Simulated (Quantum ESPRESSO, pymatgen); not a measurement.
## How much do settings move the PBE cell of MnO2 (Pyrolusite)?

A determination of MnO2 (Pyrolusite) (doi:10.1143/JPSJ.30.1311, 1971; from the Crystallography Open Database) has the symmetry P4_2/mnm by its coordinates and, in the standard setting, a = 4.3960 Å, c = 2.8710 Å; the temperature isn't stated. Of 5 other database entries left by a screen for date, conditions and known doubts (one for each paper, copies merged, outliers from papers on other subjects dropped), 4 agree within 0.3 % on the edges; their volumes differ by -0.6 to +0.6 %. The database also has entries of this formula in Pnma, Cmmm and C2/m, which weren't examined. The runs start from another database entry of the same phase, one of these (a = 4.4041 Å, c = 2.8765 Å). The calculations give a static lattice, without the thermal and zero-point expansion that the measured cell holds, so a cell somewhat smaller than measured can be the better one. Measured, MnO2 (Pyrolusite) is antiferromagnetic below 92.7 K (arxiv:2401.02109), and the spin runs start from parallel moments. Before PBE is judged against this, how far do numerical settings move its result?

Main program and level: Quantum ESPRESSO 7.5; plane-wave DFT, scalar-relativistic, without spin-orbit coupling; levels PBE, program as each step says.

Report form: the programs' logs are mostly left out.

**1. Starting point**

It takes space group P4_2/mnm (No. 136, tetragonal). The conventional cell has a = 4.404 Å, b = 4.404 Å, c = 2.877 Å, α = 90.00°, β = 90.00°, γ = 90.00°. Nearest to Mn lie 6 O at 1.88 to 1.90 Å. Nearest to O lie 3 Mn at 1.88 to 1.90 Å. Farther neighbours and most contacts between anions are not listed.

**2. PBE, the base run (Quantum ESPRESSO, GBRV 1.5 ultrasoft)**

The work starts with PBE at the base settings of this series. The cutoff is 544 eV.

File pw.in:

```
&control
  calculation = 'vc-relax'
  pseudo_dir = './'
  outdir = './tmp'
  disk_io = 'none'
  tstress = .true.
  tprnfor = .true.
  forc_conv_thr = 3.89e-04
  etot_conv_thr = 1.0e-4
  nstep = 60
/
&system
  ibrav = 0
  nat = 6
  ntyp = 2
  ecutwfc = 40
  ecutrho = 240
  occupations = 'smearing'
  smearing = 'fd'
  degauss = 0.00367
  nspin = 2
  starting_magnetization(1) = 0.60
/
&electrons
  conv_thr = 3.0e-08
  mixing_beta = 0.4
  electron_maxstep = 120
/
&ions
/
&cell
  press_conv_thr = 0.15
/
ATOMIC_SPECIES
  Mn 54.938 mn_pbe_v1.5.uspp.F.UPF
  O 15.999 o_pbe_v1.2.uspp.F.UPF
CELL_PARAMETERS angstrom
  4.40410000 0.00000000 0.00000000
  0.00000000 4.40410000 0.00000000
  0.00000000 0.00000000 2.87650000
ATOMIC_POSITIONS crystal
  Mn 0.00000000 0.00000000 0.00000000
  Mn 0.50000000 0.50000000 0.50000000
  O 0.30460000 0.30460000 0.00000000
  O 0.19540000 0.80460000 0.50000000
  O 0.69540000 0.69540000 0.00000000
  O 0.80460000 0.19540000 0.50000000
K_POINTS automatic
  6 6 9 0 0 0
```

The run is started by

```
OMP_NUM_THREADS=1 mpirun -n 4 pw.x -nk 4 -in pw.in > pw.x.log
```

The job ended after 3.5 min (4 MPI ranks of Arm Neoverse V1, shared host; peak memory 0.41 GiB; 14 min of CPU time).

The steps of the relaxation:

```csv
step,energy less that of the first step (eV),largest force (eV/Å),volume (Å³)
1,0.0000,0.0667,55.79
2,-0.0225,0.1304,57.36
3,-0.0255,0.0473,57.16
4,-0.0260,0.0033,57.16
5,-0.0260,0.0038,57.18
6,-0.0260,0.0020,57.19
7,-0.0260,0.0005,57.18
8,-0.0266,0.0007,57.18
```

```csv
"conventional cell, symmetrised",before,after,change
a (Å),4.404,4.455,+1.2 %
b (Å),4.404,4.455,+1.2 %
c (Å),2.877,2.881,+0.1 %
volume (Å³/atom),9.30,9.53,+2.5 %
```

The relaxed structure:

```xyz
6
Lattice="4.4554 0.0000 0.0000 0.0000 4.4554 0.0000 0.0000 0.0000 2.8807" Properties=species:S:1:pos:R:3 pbc="T T T"
Mn    0.0000    0.0000    0.0000
Mn    2.2277    2.2277    1.4404
O     1.3609    1.3609    0.0000
O     0.8668    3.5886    1.4404
O     3.0945    3.0945    0.0000
O     3.5886    0.8668    1.4404
```

Quantum ESPRESSO ends a cell relaxation with one calculation on a basis chosen anew, whose energy isn't comparable with those of the walk. The program keeps the symmetry of the start, so no distortion to lower symmetry was tested.

Conventional cell: a = 4.4554 Å (+1.35 %), c = 2.8807 Å (+0.34 %); volume 9.531 Å³ an atom; total moment 6.00 μB a primitive cell.

PBE: volume error +3.1 %. Part of it may come from the ferromagnetic order that the start imposes.

**3. PBE, cutoff 735 eV**

This run takes the base input with another plane-wave cutoff, for wavefunctions and density alike. Stress converges more slowly with the basis than energy does, so cells feel a low cutoff first.

pw.in: that of step 2 with these lines changed.

```diff
@@ -15,4 +15,4 @@
   ntyp = 2
-  ecutwfc = 40
-  ecutrho = 240
+  ecutwfc = 54
+  ecutrho = 324
   occupations = 'smearing'
```

It took 5 min on 4 MPI ranks; peak memory 0.53 GiB; 20 min of CPU time.

Conventional cell: a = 4.4537 Å (+1.31 %), c = 2.8799 Å (+0.31 %); volume 9.521 Å³ an atom; total moment 6.00 μB a primitive cell.

PBE, cutoff 735 eV: volume error +3.0 %, against +3.1 % for PBE; the edges move by 0.04 % at most.

**4. PBE, k-mesh 4×4×7**

This run takes the base input with another k-mesh, to see whether the cell has converged in Brillouin-zone sampling.

pw.in: that of step 3 with these lines changed.

```diff
@@ -15,4 +15,4 @@
   ntyp = 2
-  ecutwfc = 54
-  ecutrho = 324
+  ecutwfc = 40
+  ecutrho = 240
   occupations = 'smearing'
@@ -48,2 +48,2 @@
 K_POINTS automatic
-  6 6 9 0 0 0
+  4 4 7 0 0 0
```

The job ended after 1.8 min (4 MPI ranks; peak memory 0.38 GiB; 7.4 min of CPU time).

Conventional cell: a = 4.4560 Å (+1.36 %), c = 2.8804 Å (+0.33 %); volume 9.532 Å³ an atom; total moment 6.00 μB a primitive cell.

PBE, k-mesh 4×4×7: volume error +3.1 %, against +3.1 % for PBE; the edges move by 0.01 % at most.

**5. PBE, cutoff 408 eV**

pw.in: that of step 4 with these lines changed.

```diff
@@ -15,4 +15,4 @@
   ntyp = 2
-  ecutwfc = 40
-  ecutrho = 240
+  ecutwfc = 30
+  ecutrho = 180
   occupations = 'smearing'
@@ -48,2 +48,2 @@
 K_POINTS automatic
-  4 4 7 0 0 0
+  6 6 9 0 0 0
```

It took 2 min on 4 MPI ranks; peak memory 0.32 GiB; 7.9 min of CPU time.

Conventional cell: a = 4.3267 Å (-1.58 %), c = 2.8274 Å (-1.52 %); volume 8.822 Å³ an atom; total moment 5.97 μB a primitive cell.

The last calculation, on a fresh basis, leaves -10.38 GPa. So large a residue means that the walk and the final basis disagree, and the cell can't be trusted at this setting.

PBE, cutoff 408 eV: volume error -4.6 %, against +3.1 % for PBE; the edges move by 2.89 % at most.

It is left out of the comparison.

**6. PBE, k-mesh 8×8×12**

pw.in: that of step 5 with these lines changed.

```diff
@@ -15,4 +15,4 @@
   ntyp = 2
-  ecutwfc = 30
-  ecutrho = 180
+  ecutwfc = 40
+  ecutrho = 240
   occupations = 'smearing'
@@ -48,2 +48,2 @@
 K_POINTS automatic
-  6 6 9 0 0 0
+  8 8 12 0 0 0
```

It took 7.2 min on 4 MPI ranks; peak memory 0.5 GiB.

Conventional cell: a = 4.4554 Å (+1.35 %), c = 2.8807 Å (+0.34 %); volume 9.530 Å³ an atom; total moment 6.00 μB a primitive cell.

PBE, k-mesh 8×8×12: volume error +3.1 %, against +3.1 % for PBE; the edges move by 0.00 % at most.

**7. PBE (QE, PseudoDojo)**

Quantum ESPRESSO runs PBE again with another set of potentials, PseudoDojo 0.4.1 norm-conserving, and a cutoff of 1143 eV that wasn't tested.

pw.in: that of step 6 with these lines changed.

```diff
@@ -15,4 +15,4 @@
   ntyp = 2
-  ecutwfc = 40
-  ecutrho = 240
+  ecutwfc = 84
+  ecutrho = 336
   occupations = 'smearing'
@@ -34,4 +34,4 @@
 ATOMIC_SPECIES
-  Mn 54.938 mn_pbe_v1.5.uspp.F.UPF
-  O 15.999 o_pbe_v1.2.uspp.F.UPF
+  Mn 54.938 Mn.upf
+  O 15.999 O.upf
 CELL_PARAMETERS angstrom
@@ -48,2 +48,2 @@
 K_POINTS automatic
-  8 8 12 0 0 0
+  6 6 9 0 0 0
```

The job ended after 7.2 min (4 MPI ranks; peak memory 0.58 GiB; 29 min of CPU time).

Conventional cell: a = 4.4310 Å (+0.80 %), c = 2.8762 Å (+0.18 %); volume 9.412 Å³ an atom; total moment 6.00 μB a primitive cell.

PBE (QE, PseudoDojo): volume error +1.8 %, against +3.1 % for PBE; the edges move by 0.55 % at most; the session doesn't test why.

**8. All runs together**

```csv
run,Δa (%),Δc (%),c/a,ΔV (%),largest atom shift from the start (Å),wall time
PBE,+1.35,+0.34,0.6466,+3.1,0.005,3.5 min
"PBE, cutoff 735 eV",+1.31,+0.31,0.6466,+3.0,0.005,5 min
"PBE, k-mesh 4×4×7",+1.36,+0.33,0.6464,+3.1,0.005,1.8 min
"PBE, k-mesh 8×8×12",+1.35,+0.34,0.6466,+3.1,0.005,7.2 min
"PBE (QE, PseudoDojo)",+0.80,+0.18,0.6491,+1.8,0.005,7.2 min
```

The measured c/a is 0.6531. Shifts are changes of fractional coordinates times the final cell. Quantum ESPRESSO times are on 4 MPI ranks of Arm Neoverse V1, shared host.

**9. Results**

- measured volume: 9.247 Å³ an atom
- PBE, base settings: 9.531 Å³ an atom (+3.1 %)
- range over the runs of the table: +1.8 to +3.1 %

What this shows: Among the runs of the table, settings and potentials move the PBE volume by 1.3 points at most (PBE (QE, PseudoDojo)) and single edges by 0.55 %, against a volume error of +3.1 % in the base run. A denser mesh and a higher cutoff move no edge by more than 0.04 %. With other potentials the volume differs by -1.3 points (PBE (QE, PseudoDojo)); their own cutoffs and meshes weren't tested, so this compares set-ups and not programs. Thermal and zero-point motion add to the measured volume, from a few tenths of a percent in stiff or open networks to a few percent in soft salts, soft metals and crystals of the lightest elements. A static lattice lacks it, so the fair target lies below the measured volume, by an amount that wasn't calculated. The other entries differ from the reference by up to 0.6 % in volume. Measured, MnO2 (Pyrolusite) is antiferromagnetic below 92.7 K (arxiv:2401.02109), so the room-temperature cell is that of the paramagnetic state. The ferromagnetic start is therefore the wrong order, and the errors mix the functional with it. The series held 11 more runs that this account leaves out, of which 2 used unsound settings on purpose. Their results may lie outside the ranges given here.

[Logs are printed without paths, hosts, clocks, repeated set-up lines and the standing remarks that a program may print on its own settings, such as how far it seeks lower states.]

[Hosts, paths, dates, database ids (printed as entryN), source tags and the programs' standing remarks are cut or masked in the printed files.]

[Quantum ESPRESSO's closing line is left out.]
